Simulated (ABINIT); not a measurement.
## Zero-point renormalisation of the gap of SiC (Moissanite 3C) by perturbation theory

How far do phonons shift the band edges of SiC (Moissanite 3C), and how fast does the sum over wavevectors converge?

Calculated with ABINIT 10.8.3; DFT LDA, scalar-relativistic, plane waves, PseudoDojo norm-conserving pseudopotentials.

## 1. The starting structure

It takes space group F-43m (No. 216, cubic). The conventional cell has a = 4.358 Å, b = 4.358 Å, c = 4.358 Å, α = 90.00°, β = 90.00°, γ = 90.00°. Nearest to Si lie 4 C at 1.89 Å. C has 4 Si at 1.89 Å nearest. Farther neighbours are not listed.

## 2. Ground state

The ground state, with its potential written out for the Sternheimer part of the self-energy.

Contents of gs.abi:

```
# ground state
tolvrs 1.0d-16
prtden 1
prtwf 1

# basis, mesh and filling
ecut 41.0
ngkpt 8 8 8
nshiftk 1
shiftk 0.0 0.0 0.0
istwfk *1
occopt 1
nband 4
nstep 100
diemac 9.0
prtebands 0
prtgsr 0

# cell and atoms
acell 3*1.0 Angstrom
rprim 
    -2.179 0.0 2.179
    0.0 2.179 2.179
    -2.179 2.179 0.0
ntypat 2
znucl 14 6
natom 2
typat 1 2
xred 
    0.0 0.0 0.0
    0.25 0.25 0.25
pp_dirpath "./pseudo"
pseudos "Si.upf, C.upf"

prtpot 1
```

Launch:

```console
OMP_NUM_THREADS=1 mpirun -n 4 abinit gs.abi > gs.log
```

Numbers of over 12 decimals in the logs are rounded to 6 here.

What it wrote:

```text
- input  file    -> gs.abi
- output file    -> gs.abo
- root for input  files -> gsi
- root for output files -> gso

 Symmetries : space group F-4 3 m (#216); Bravais cF (face-center cubic)
================================================================================
 Values of the parameters that define the memory need of the present run
     intxc =       0    ionmov =       0      iscf =       7    lmnmax =       6
     lnmax =       6     mgfft =      36  mpssoang =       3    mqgrid =    3001
[...]
0.04688    0.09375    0.04688    0.02344    0.01172
           xangst      0.0000000000E+00  0.0000000000E+00  0.0000000000E+00
[...]
xcart      0.0000000000E+00  0.0000000000E+00  0.0000000000E+00
                      -2.0588566142E+00  2.0588566142E+00  2.0588566142E+00
             xred      0.0000000000E+00  0.0000000000E+00  0.0000000000E+00
                       2.5000000000E-01  2.5000000000E-01  2.5000000000E-01
            znucl       14.00000    6.00000

================================================================================
[key lines of the parts left out:]
pressure_GPa:  -4.9443E+00
```

The job ended after 4.3 s (4 MPI ranks of Arm Neoverse V1, shared host; peak memory 0.07 GiB; 17 s of CPU time).

Numbers from this step:

```yaml
free_energy: -280.7267 eV
volume_per_atom: 10.35 Å³
pressure: -4.944 GPa
```

At -4.9 GPa the cell is away from the equilibrium volume of this level: left free, it would shrink.

## 3. Linear response on the coarse mesh

Phonons and first-order potentials on the 4×4×4 mesh, with the field response for the long-range dipole terms.

Contents of dfpt.abi:

```
ndtset 9

# common to the responses
getwfk_filepath "gso_WFK"
nqpt 1
kptopt 3
rfphon 1
rfatpol 1 2
rfdir 1 1 1
tolvrs 1.0d-08
prtpot 1
prtwf 0
prepgkk 0

# d/dk
qpt1 0.0 0.0 0.0
kptopt1 2
rfphon1 0
rfelfd1 2
iscf1 -3
tolvrs1 0.0
tolwfr1 1.0d-18
prtwf1 1
prtpot1 0

# zone centre: displacements and field
qpt2 0.0 0.0 0.0
kptopt2 2
rfelfd2 3
getddk2 1

# the other wavevectors
qpt3 0.25 0.0 0.0
qpt4 0.5 0.0 0.0
qpt5 0.25 0.25 0.0
qpt6 0.5 0.25 0.0
qpt7 -0.25 0.25 0.0
qpt8 0.5 0.5 0.0
qpt9 -0.25 0.5 0.25
getwfq_filepath3 "gso_WFK"
getwfq_filepath4 "gso_WFK"
getwfq_filepath5 "gso_WFK"
getwfq_filepath6 "gso_WFK"
getwfq_filepath7 "gso_WFK"
getwfq_filepath8 "gso_WFK"
getwfq_filepath9 "gso_WFK"

# basis, mesh and filling
ecut 41.0
ngkpt 8 8 8
nshiftk 1
shiftk 0.0 0.0 0.0
istwfk *1
occopt 1
nband 4
nstep 100
diemac 9.0
prtebands 0
prtgsr 0

# cell and atoms
acell 3*1.0 Angstrom
rprim 
    -2.179 0.0 2.179
    0.0 2.179 2.179
    -2.179 2.179 0.0
ntypat 2
znucl 14 6
natom 2
typat 1 2
xred 
    0.0 0.0 0.0
    0.25 0.25 0.25
pp_dirpath "./pseudo"
pseudos "Si.upf, C.upf"
```

Launch:

```console
OMP_NUM_THREADS=1 mpirun -n 4 abinit dfpt.abi > dfpt.log
```

What it wrote:

```text
- input  file    -> dfpt.abi
- output file    -> dfpt.abo
- root for input  files -> dfpti
- root for output files -> dfpto

 DATASET    1 : space group F-4 3 m (#216); Bravais cF (face-center cubic)
================================================================================
 Values of the parameters that define the memory need for DATASET  1 (RF).
     intxc =       0      iscf =      -3    lmnmax =       6     lnmax =       6
     mgfft =      36  mpssoang =       3    mqgrid =    3001     natom =       2
[...]
[...]
                       outvars : Printing only first  50 k-points.
           xangst      0.0000000000E+00  0.0000000000E+00  0.0000000000E+00
[...]
xcart      0.0000000000E+00  0.0000000000E+00  0.0000000000E+00
                      -2.0588566142E+00  2.0588566142E+00  2.0588566142E+00
             xred      0.0000000000E+00  0.0000000000E+00  0.0000000000E+00
                       2.5000000000E-01  2.5000000000E-01  2.5000000000E-01
            znucl       14.00000    6.00000

================================================================================
```

The job ended after 14 min (4 MPI ranks; peak memory 0.14 GiB; 57 min of CPU time).

ε∞:

```
7.08 0.00 0.00
0.00 7.08 0.00
0.00 0.00 7.08
```

The ε∞ is isotropic, 7.08.

## 4. Bands for the sum, k-mesh 4×4×4

The sum over wavevectors needs wavefunctions at k + q, with a few empty bands.

Contents of nscf4_14.abi:

```
# bands on the mesh of the sum
iscf -2
getden_filepath "gso_DEN"
tolwfr 1.0d-16
nbdbuf 4
prtwf 1

# basis, mesh and filling
ecut 41.0
ngkpt 4 4 4
nshiftk 1
shiftk 0.0 0.0 0.0
istwfk *1
occopt 1
nband 18
nstep 100
diemac 9.0
prtebands 0
prtgsr 0

# cell and atoms
acell 3*1.0 Angstrom
rprim 
    -2.179 0.0 2.179
    0.0 2.179 2.179
    -2.179 2.179 0.0
ntypat 2
znucl 14 6
natom 2
typat 1 2
xred 
    0.0 0.0 0.0
    0.25 0.25 0.25
pp_dirpath "./pseudo"
pseudos "Si.upf, C.upf"
```

Launch:

```console
OMP_NUM_THREADS=1 mpirun -n 4 abinit nscf4_14.abi > nscf4_14.log
```

What it wrote:

```text
- input  file    -> nscf4_14.abi
- output file    -> nscf4_14.abo
- root for input  files -> nscf4_14i
- root for output files -> nscf4_14o

 Symmetries : space group F-4 3 m (#216); Bravais cF (face-center cubic)
================================================================================
 Values of the parameters that define the memory need of the present run
     intxc =       0    ionmov =       0      iscf =      -2    lmnmax =       6
     lnmax =       6     mgfft =      36  mpssoang =       3    mqgrid =    3001
[...]
typat      1  2
              wtk        0.01563    0.12500    0.06250    0.09375    0.37500    0.18750
                         0.04688    0.09375
           xangst      0.0000000000E+00  0.0000000000E+00  0.0000000000E+00
[...]
xcart      0.0000000000E+00  0.0000000000E+00  0.0000000000E+00
                      -2.0588566142E+00  2.0588566142E+00  2.0588566142E+00
             xred      0.0000000000E+00  0.0000000000E+00  0.0000000000E+00
                       2.5000000000E-01  2.5000000000E-01  2.5000000000E-01
            znucl       14.00000    6.00000

================================================================================
```

Wall time 3.3 s (4 MPI ranks); peak memory 0.07 GiB.

Numbers from this step:

* gap on the mesh of this run: 1.328 eV

## 5. The electron–phonon self-energy, k-mesh 4×4×4, fine mesh 4×4×4

The Fan–Migdal and Debye–Waller terms at the band edges. High empty bands enter by the Sternheimer equation, and the divergence of polar coupling at the zone centre is integrated analytically.

Contents of eph_q4.abi:

```
# electron-phonon self-energy
optdriver 7
eph_task 4
getddb_filepath "merged_DDB"
getdvdb_filepath "merged_DVDB"
getwfk_filepath "nscf4_14o_WFK"
getpot_filepath "gso_POT"
ddb_ngqpt 4 4 4
eph_ngqpt_fine 4 4 4
eph_stern 1
eph_intmeth 1
zcut 0.01 eV
tmesh 0.0 100.0 9
gw_qprange 0
symsigma 1
eph_frohl_ntheta 12
nfreqsp 241
freqspmax 2.4 eV
prtphdos 0
mixprec 1
boxcutmin 1.1
tolwfr 1.0d-14

# basis, mesh and filling
ecut 41.0
ngkpt 4 4 4
nshiftk 1
shiftk 0.0 0.0 0.0
istwfk *1
occopt 1
nband 14
nstep 100
diemac 9.0
prtebands 0
prtgsr 0

# cell and atoms
acell 3*1.0 Angstrom
rprim 
    -2.179 0.0 2.179
    0.0 2.179 2.179
    -2.179 2.179 0.0
ntypat 2
znucl 14 6
natom 2
typat 1 2
xred 
    0.0 0.0 0.0
    0.25 0.25 0.25
pp_dirpath "./pseudo"
pseudos "Si.upf, C.upf"
```

Contents of mrgddb.in:

```
merged_DDB
merged
8
dfpto_DS2_DDB
dfpto_DS3_DDB
dfpto_DS4_DDB
dfpto_DS5_DDB
dfpto_DS6_DDB
dfpto_DS7_DDB
dfpto_DS8_DDB
dfpto_DS9_DDB
```

Contents of mrgdv.in:

```
merged_DVDB
merged
28
dfpto_DS2_POT1
dfpto_DS2_POT4
dfpto_DS3_POT1
dfpto_DS3_POT2
dfpto_DS3_POT4
dfpto_DS3_POT5
dfpto_DS4_POT1
dfpto_DS4_POT2
dfpto_DS4_POT4
dfpto_DS4_POT5
dfpto_DS5_POT1
dfpto_DS5_POT4
dfpto_DS6_POT1
dfpto_DS6_POT2
dfpto_DS6_POT3
dfpto_DS6_POT4
dfpto_DS6_POT5
dfpto_DS6_POT6
dfpto_DS7_POT1
dfpto_DS7_POT3
dfpto_DS7_POT4
dfpto_DS7_POT6
dfpto_DS8_POT1
dfpto_DS8_POT4
dfpto_DS9_POT1
dfpto_DS9_POT2
dfpto_DS9_POT4
dfpto_DS9_POT5
```

Launch:

```console
OMP_NUM_THREADS=1 mpirun -n 4 abinit eph_q4.abi > eph_q4.log
```

What it wrote:

```text
- input  file    -> eph_q4.abi
- output file    -> eph_q4.abo
- root for input  files -> eph_q4i
- root for output files -> eph_q4o

 Symmetries : space group F-4 3 m (#216); Bravais cF (face-center cubic)
================================================================================
 Values of the parameters that define the memory need of the present run
     intxc =       0    ionmov =       0      iscf =       7    lmnmax =       6
     lnmax =       6     mgfft =      20  mpssoang =       3    mqgrid =    3001
[...]
tolwfr      1.00000000E-14
            tmesh      0.00000000E+00  1.00000000E+02  9.00000000E+00
            typat      1  2
           xangst      0.0000000000E+00  0.0000000000E+00  0.0000000000E+00
[...]
xcart      0.0000000000E+00  0.0000000000E+00  0.0000000000E+00
                      -2.0588566142E+00  2.0588566142E+00  2.0588566142E+00
             xred      0.0000000000E+00  0.0000000000E+00  0.0000000000E+00
                       2.5000000000E-01  2.5000000000E-01  2.5000000000E-01
             zcut      3.67493222E-04 Hartree
            znucl       14.00000    6.00000

================================================================================
```

Wall time 4.1 s (4 MPI ranks); peak memory 0.08 GiB; 16 s of CPU time.

Bands 1 to 4 are filled. Self energy, by row:

| T (K) | k1 | k2 | k3 | band | E_KS (eV) | E_QP (eV) | E_QP - E_KS (eV) | Re Sigma(E_KS) (eV) | Im Sigma(E_KS) (eV) | Z | Fan-Migdal (eV) | Debye-Waller (eV) |
| --- | --- | --- | --- | --- | --- | --- | --- | --- | --- | --- | --- | --- |
| 0 | 0 | 0 | 0 | 2 | 7.106 | 7.219 | 0.113 | 0.143 | -0.001 | 0.789 | -1.329 | 1.472 |
| 0 | 0 | 0 | 0 | 3 | 7.106 | 7.219 | 0.113 | 0.143 | -0.001 | 0.789 | -1.329 | 1.472 |
| 0 | 0 | 0 | 0 | 4 | 7.106 | 7.219 | 0.113 | 0.143 | -0.001 | 0.789 | -1.329 | 1.472 |
| 0 | 0 | 0 | 0 | 5 | 13.39 | 13.27 | -0.119 | -0.201 | -0.007 | 0.59 | -0.458 | 0.257 |
| 300 | 0 | 0 | 0 | 2 | 7.106 | 7.226 | 0.12 | 0.155 | -0.001 | 0.776 | -1.694 | 1.849 |
| 300 | 0 | 0 | 0 | 3 | 7.106 | 7.226 | 0.12 | 0.155 | -0.001 | 0.776 | -1.694 | 1.849 |
| 300 | 0 | 0 | 0 | 4 | 7.106 | 7.226 | 0.12 | 0.155 | -0.001 | 0.776 | -1.694 | 1.849 |
| 300 | 0 | 0 | 0 | 5 | 13.39 | 13.26 | -0.131 | -0.228 | -0.008 | 0.575 | -0.552 | 0.324 |
| 600 | 0 | 0 | 0 | 2 | 7.106 | 7.244 | 0.138 | 0.192 | -0.001 | 0.718 | -2.607 | 2.799 |
| 600 | 0 | 0 | 0 | 3 | 7.106 | 7.244 | 0.138 | 0.192 | -0.001 | 0.718 | -2.607 | 2.799 |
| 600 | 0 | 0 | 0 | 4 | 7.106 | 7.244 | 0.138 | 0.192 | -0.001 | 0.718 | -2.607 | 2.799 |
| 600 | 0 | 0 | 0 | 5 | 13.39 | 13.24 | -0.154 | -0.294 | -0.009 | 0.522 | -0.787 | 0.493 |
| 0 | 0.5 | 0.5 | 0 | 3 | 3.908 | 3.99 | 0.083 | 0.105 | -0.003 | 0.785 | -0.793 | 0.899 |
| 0 | 0.5 | 0.5 | 0 | 4 | 3.908 | 3.99 | 0.083 | 0.105 | -0.003 | 0.785 | -0.793 | 0.899 |
| 0 | 0.5 | 0.5 | 0 | 5 | 8.434 | 8.342 | -0.092 | -0.137 | -0.005 | 0.669 | -0.209 | 0.071 |
| 300 | 0.5 | 0.5 | 0 | 3 | 3.908 | 3.993 | 0.086 | 0.121 | -0.006 | 0.71 | -1.011 | 1.132 |
| 300 | 0.5 | 0.5 | 0 | 4 | 3.908 | 3.993 | 0.086 | 0.121 | -0.006 | 0.71 | -1.011 | 1.132 |
| 300 | 0.5 | 0.5 | 0 | 5 | 8.434 | 8.342 | -0.091 | -0.142 | -0.006 | 0.645 | -0.241 | 0.099 |
| 600 | 0.5 | 0.5 | 0 | 3 | 3.908 | 3.998 | 0.09 | 0.167 | -0.023 | 0.541 | -1.551 | 1.718 |
| 600 | 0.5 | 0.5 | 0 | 4 | 3.908 | 3.998 | 0.09 | 0.167 | -0.023 | 0.541 | -1.551 | 1.718 |
| 600 | 0.5 | 0.5 | 0 | 5 | 8.434 | 8.346 | -0.087 | -0.156 | -0.008 | 0.559 | -0.317 | 0.161 |

Non-adiabatic Allen-Heine-Cardona theory, fixed cell. The shift of the fundamental gap, on the mass shell by temperature:

| temperature (K) | shift of the fundamental gap, on the mass shell (meV) |
| --- | --- |
| 0 | -280 |
| 100 | -281 |
| 200 | -286 |
| 300 | -297 |
| 400 | -312 |
| 500 | -329 |
| 600 | -348 |
| 700 | -369 |
| 800 | -390 |

## 6. Self-energy, k-mesh 8×8×8, fine mesh 8×8×8

A denser mesh for the sum, with the potentials interpolated from the coarse one.

eph_q8.abi, as its differences from eph_q4.abi of step 5:

```diff
@@ -5,6 +5,6 @@
 getdvdb_filepath "merged_DVDB"
-getwfk_filepath "nscf4_14o_WFK"
+getwfk_filepath "nscf8_14o_WFK"
 getpot_filepath "gso_POT"
 ddb_ngqpt 4 4 4
-eph_ngqpt_fine 4 4 4
+eph_ngqpt_fine 8 8 8
 eph_stern 1
@@ -25,3 +25,3 @@
 ecut 41.0
-ngkpt 4 4 4
+ngkpt 8 8 8
 nshiftk 1
```

Launch:

```console
OMP_NUM_THREADS=1 mpirun -n 4 abinit eph_q8.abi > eph_q8.log
```

What it wrote:

```text
- input  file    -> eph_q8.abi
- output file    -> eph_q8.abo
- root for input  files -> eph_q8i
- root for output files -> eph_q8o

 Symmetries : space group F-4 3 m (#216); Bravais cF (face-center cubic)
================================================================================
 Values of the parameters that define the memory need of the present run
     intxc =       0    ionmov =       0      iscf =       7    lmnmax =       6
     lnmax =       6     mgfft =      20  mpssoang =       3    mqgrid =    3001
[...]
tolwfr      1.00000000E-14
            tmesh      0.00000000E+00  1.00000000E+02  9.00000000E+00
            typat      1  2
           xangst      0.0000000000E+00  0.0000000000E+00  0.0000000000E+00
[...]
xcart      0.0000000000E+00  0.0000000000E+00  0.0000000000E+00
                      -2.0588566142E+00  2.0588566142E+00  2.0588566142E+00
             xred      0.0000000000E+00  0.0000000000E+00  0.0000000000E+00
                       2.5000000000E-01  2.5000000000E-01  2.5000000000E-01
             zcut      3.67493222E-04 Hartree
            znucl       14.00000    6.00000

================================================================================
```

It took 8 s on 4 MPI ranks; peak memory 0.09 GiB; 32 s of CPU time.

Bands 1 to 4 are filled; E_QP and Z are left blank where the level sits near a pole and the linearised equation fails. Self energy, by row:

| T (K) | k1 | k2 | k3 | band | E_KS (eV) | E_QP (eV) | E_QP - E_KS (eV) | Re Sigma(E_KS) (eV) | Im Sigma(E_KS) (eV) | Z | Fan-Migdal (eV) | Debye-Waller (eV) |
| --- | --- | --- | --- | --- | --- | --- | --- | --- | --- | --- | --- | --- |
| 0 | 0 | 0 | 0 | 2 | 7.106 | 7.209 | 0.103 | 0.12 | -0.001 | 0.862 | -1.381 | 1.501 |
| 0 | 0 | 0 | 0 | 3 | 7.106 | 7.209 | 0.103 | 0.12 | -0.001 | 0.862 | -1.381 | 1.501 |
| 0 | 0 | 0 | 0 | 4 | 7.106 | 7.209 | 0.103 | 0.12 | -0.001 | 0.862 | -1.381 | 1.501 |
| 0 | 0 | 0 | 0 | 5 | 13.39 | - | - | -0.195 | -0.024 | - | -0.457 | 0.262 |
| 300 | 0 | 0 | 0 | 2 | 7.106 | 7.218 | 0.112 | 0.136 | -0.002 | 0.828 | -1.821 | 1.956 |
| 300 | 0 | 0 | 0 | 3 | 7.106 | 7.218 | 0.112 | 0.136 | -0.002 | 0.828 | -1.821 | 1.956 |
| 300 | 0 | 0 | 0 | 4 | 7.106 | 7.218 | 0.112 | 0.136 | -0.002 | 0.828 | -1.821 | 1.956 |
| 300 | 0 | 0 | 0 | 5 | 13.39 | - | - | -0.225 | -0.032 | - | -0.568 | 0.343 |
| 600 | 0 | 0 | 0 | 2 | 7.106 | 7.237 | 0.131 | 0.186 | -0.004 | 0.703 | -2.824 | 3.01 |
| 600 | 0 | 0 | 0 | 3 | 7.106 | 7.237 | 0.131 | 0.186 | -0.004 | 0.703 | -2.824 | 3.01 |
| 600 | 0 | 0 | 0 | 4 | 7.106 | 7.237 | 0.131 | 0.186 | -0.004 | 0.703 | -2.824 | 3.01 |
| 600 | 0 | 0 | 0 | 5 | 13.39 | - | - | -0.305 | -0.054 | - | -0.834 | 0.53 |
| 0 | 0.5 | 0.5 | 0 | 3 | 3.908 | 3.937 | 0.029 | 0.038 | -0.036 | 0.776 | -0.878 | 0.916 |
| 0 | 0.5 | 0.5 | 0 | 4 | 3.908 | 3.937 | 0.029 | 0.038 | -0.036 | 0.776 | -0.878 | 0.916 |
| 0 | 0.5 | 0.5 | 0 | 5 | 8.434 | 8.363 | -0.071 | -0.077 | -0.001 | 0.916 | -0.151 | 0.073 |
| 300 | 0.5 | 0.5 | 0 | 3 | 3.908 | 3.936 | 0.028 | 0.041 | -0.044 | 0.683 | -1.157 | 1.198 |
| 300 | 0.5 | 0.5 | 0 | 4 | 3.908 | 3.936 | 0.028 | 0.041 | -0.044 | 0.683 | -1.157 | 1.198 |
| 300 | 0.5 | 0.5 | 0 | 5 | 8.434 | 8.358 | -0.076 | -0.084 | -0.001 | 0.904 | -0.19 | 0.106 |
| 600 | 0.5 | 0.5 | 0 | 3 | 3.908 | 3.94 | 0.032 | 0.054 | -0.071 | 0.597 | -1.794 | 1.847 |
| 600 | 0.5 | 0.5 | 0 | 4 | 3.908 | 3.94 | 0.032 | 0.054 | -0.071 | 0.597 | -1.794 | 1.847 |
| 600 | 0.5 | 0.5 | 0 | 5 | 8.434 | 8.344 | -0.09 | -0.104 | -0.002 | 0.866 | -0.278 | 0.174 |

Non-adiabatic Allen-Heine-Cardona theory, fixed cell. Shift of the fundamental gap, on the mass shell against temperature:

| temperature (K) | shift of the fundamental gap, on the mass shell (meV) |
| --- | --- |
| 0 | -197 |
| 100 | -199 |
| 200 | -206 |
| 300 | -220 |
| 400 | -240 |
| 500 | -263 |
| 600 | -290 |
| 700 | -318 |
| 800 | -348 |

On the mass shell the zero-point shift moves by +83 meV from the mesh before.

## 7. The electron–phonon self-energy, k-mesh 16×16×16, fine mesh 16×16×16

A denser mesh for the sum, with the potentials interpolated from the coarse one.

eph_q16.abi, as its differences from eph_q8.abi of step 6:

```diff
@@ -5,6 +5,6 @@
 getdvdb_filepath "merged_DVDB"
-getwfk_filepath "nscf8_14o_WFK"
+getwfk_filepath "nscf16_14o_WFK"
 getpot_filepath "gso_POT"
 ddb_ngqpt 4 4 4
-eph_ngqpt_fine 8 8 8
+eph_ngqpt_fine 16 16 16
 eph_stern 1
@@ -25,3 +25,3 @@
 ecut 41.0
-ngkpt 8 8 8
+ngkpt 16 16 16
 nshiftk 1
```

Launch:

```console
OMP_NUM_THREADS=1 mpirun -n 4 abinit eph_q16.abi > eph_q16.log
```

What it wrote:

```text
- input  file    -> eph_q16.abi
- output file    -> eph_q16.abo
- root for input  files -> eph_q16i
- root for output files -> eph_q16o

 Symmetries : space group F-4 3 m (#216); Bravais cF (face-center cubic)
================================================================================
 Values of the parameters that define the memory need of the present run
     intxc =       0    ionmov =       0      iscf =       7    lmnmax =       6
     lnmax =       6     mgfft =      20  mpssoang =       3    mqgrid =    3001
[...]
tolwfr      1.00000000E-14
            tmesh      0.00000000E+00  1.00000000E+02  9.00000000E+00
            typat      1  2
           xangst      0.0000000000E+00  0.0000000000E+00  0.0000000000E+00
[...]
xcart      0.0000000000E+00  0.0000000000E+00  0.0000000000E+00
                      -2.0588566142E+00  2.0588566142E+00  2.0588566142E+00
             xred      0.0000000000E+00  0.0000000000E+00  0.0000000000E+00
                       2.5000000000E-01  2.5000000000E-01  2.5000000000E-01
             zcut      3.67493222E-04 Hartree
            znucl       14.00000    6.00000

================================================================================
```

Wall time 30 s (4 MPI ranks); peak memory 0.11 GiB.

Bands 1 to 4 are filled; E_QP and Z are left blank where the level sits near a pole and the linearised equation fails. Self energy, by row:

| T (K) | k1 | k2 | k3 | band | E_KS (eV) | E_QP (eV) | E_QP - E_KS (eV) | Re Sigma(E_KS) (eV) | Im Sigma(E_KS) (eV) | Z | Fan-Migdal (eV) | Debye-Waller (eV) |
| --- | --- | --- | --- | --- | --- | --- | --- | --- | --- | --- | --- | --- |
| 0 | 0 | 0 | 0 | 2 | 7.106 | 7.199 | 0.093 | 0.113 | -0.002 | 0.822 | -1.397 | 1.51 |
| 0 | 0 | 0 | 0 | 3 | 7.106 | 7.199 | 0.093 | 0.113 | -0.002 | 0.822 | -1.397 | 1.51 |
| 0 | 0 | 0 | 0 | 4 | 7.106 | 7.199 | 0.093 | 0.113 | -0.002 | 0.822 | -1.397 | 1.51 |
| 0 | 0 | 0 | 0 | 5 | 13.39 | - | - | -0.128 | -0.039 | - | -0.391 | 0.264 |
| 300 | 0 | 0 | 0 | 2 | 7.106 | 7.214 | 0.108 | 0.13 | -0.005 | 0.827 | -1.891 | 2.021 |
| 300 | 0 | 0 | 0 | 3 | 7.106 | 7.214 | 0.108 | 0.13 | -0.005 | 0.827 | -1.891 | 2.021 |
| 300 | 0 | 0 | 0 | 4 | 7.106 | 7.214 | 0.108 | 0.13 | -0.005 | 0.827 | -1.891 | 2.021 |
| 300 | 0 | 0 | 0 | 5 | 13.39 | - | - | -0.157 | -0.06 | - | -0.511 | 0.355 |
| 600 | 0 | 0 | 0 | 2 | 7.106 | 7.246 | 0.14 | 0.176 | -0.013 | 0.794 | -2.963 | 3.139 |
| 600 | 0 | 0 | 0 | 3 | 7.106 | 7.246 | 0.14 | 0.176 | -0.013 | 0.794 | -2.963 | 3.139 |
| 600 | 0 | 0 | 0 | 4 | 7.106 | 7.246 | 0.14 | 0.176 | -0.013 | 0.794 | -2.963 | 3.139 |
| 600 | 0 | 0 | 0 | 5 | 13.39 | - | - | -0.23 | -0.107 | - | -0.782 | 0.553 |
| 0 | 0.5 | 0.5 | 0 | 3 | 3.908 | 3.921 | 0.013 | 0.022 | -0.064 | 0.598 | -0.9 | 0.922 |
| 0 | 0.5 | 0.5 | 0 | 4 | 3.908 | 3.921 | 0.013 | 0.022 | -0.064 | 0.598 | -0.9 | 0.922 |
| 0 | 0.5 | 0.5 | 0 | 5 | 8.434 | 8.375 | -0.059 | -0.063 | -0.001 | 0.941 | -0.137 | 0.074 |
| 300 | 0.5 | 0.5 | 0 | 3 | 3.908 | 3.921 | 0.013 | 0.023 | -0.072 | 0.592 | -1.215 | 1.238 |
| 300 | 0.5 | 0.5 | 0 | 4 | 3.908 | 3.921 | 0.013 | 0.023 | -0.072 | 0.592 | -1.215 | 1.238 |
| 300 | 0.5 | 0.5 | 0 | 5 | 8.434 | 8.369 | -0.065 | -0.07 | -0.001 | 0.929 | -0.18 | 0.11 |
| 600 | 0.5 | 0.5 | 0 | 3 | 3.908 | 3.921 | 0.014 | 0.027 | -0.097 | 0.515 | -1.9 | 1.927 |
| 600 | 0.5 | 0.5 | 0 | 4 | 3.908 | 3.921 | 0.014 | 0.027 | -0.097 | 0.515 | -1.9 | 1.927 |
| 600 | 0.5 | 0.5 | 0 | 5 | 8.434 | 8.35 | -0.084 | -0.094 | -0.001 | 0.889 | -0.276 | 0.182 |

Non-adiabatic Allen-Heine-Cardona theory, fixed cell. Shift of the fundamental gap, on the mass shell against temperature:

| temperature (K) | shift of the fundamental gap, on the mass shell (meV) |
| --- | --- |
| 0 | -176 |
| 100 | -177 |
| 200 | -185 |
| 300 | -200 |
| 400 | -221 |
| 500 | -244 |
| 600 | -270 |
| 700 | -299 |
| 800 | -326 |

On the mass shell the zero-point shift moves by +21 meV from the mesh before.

[end of part 1 of 2]

[Launcher and loader lines and one remark on files are left out of these logs.]

[Logs are printed without paths, hosts, clocks, repeated set-up lines and the standing remarks that a program may print on its own settings, such as how far it seeks lower states.]

[Hosts, paths, dates, database ids (printed as entryN), source tags and the programs' standing remarks are cut or masked in the printed files.]
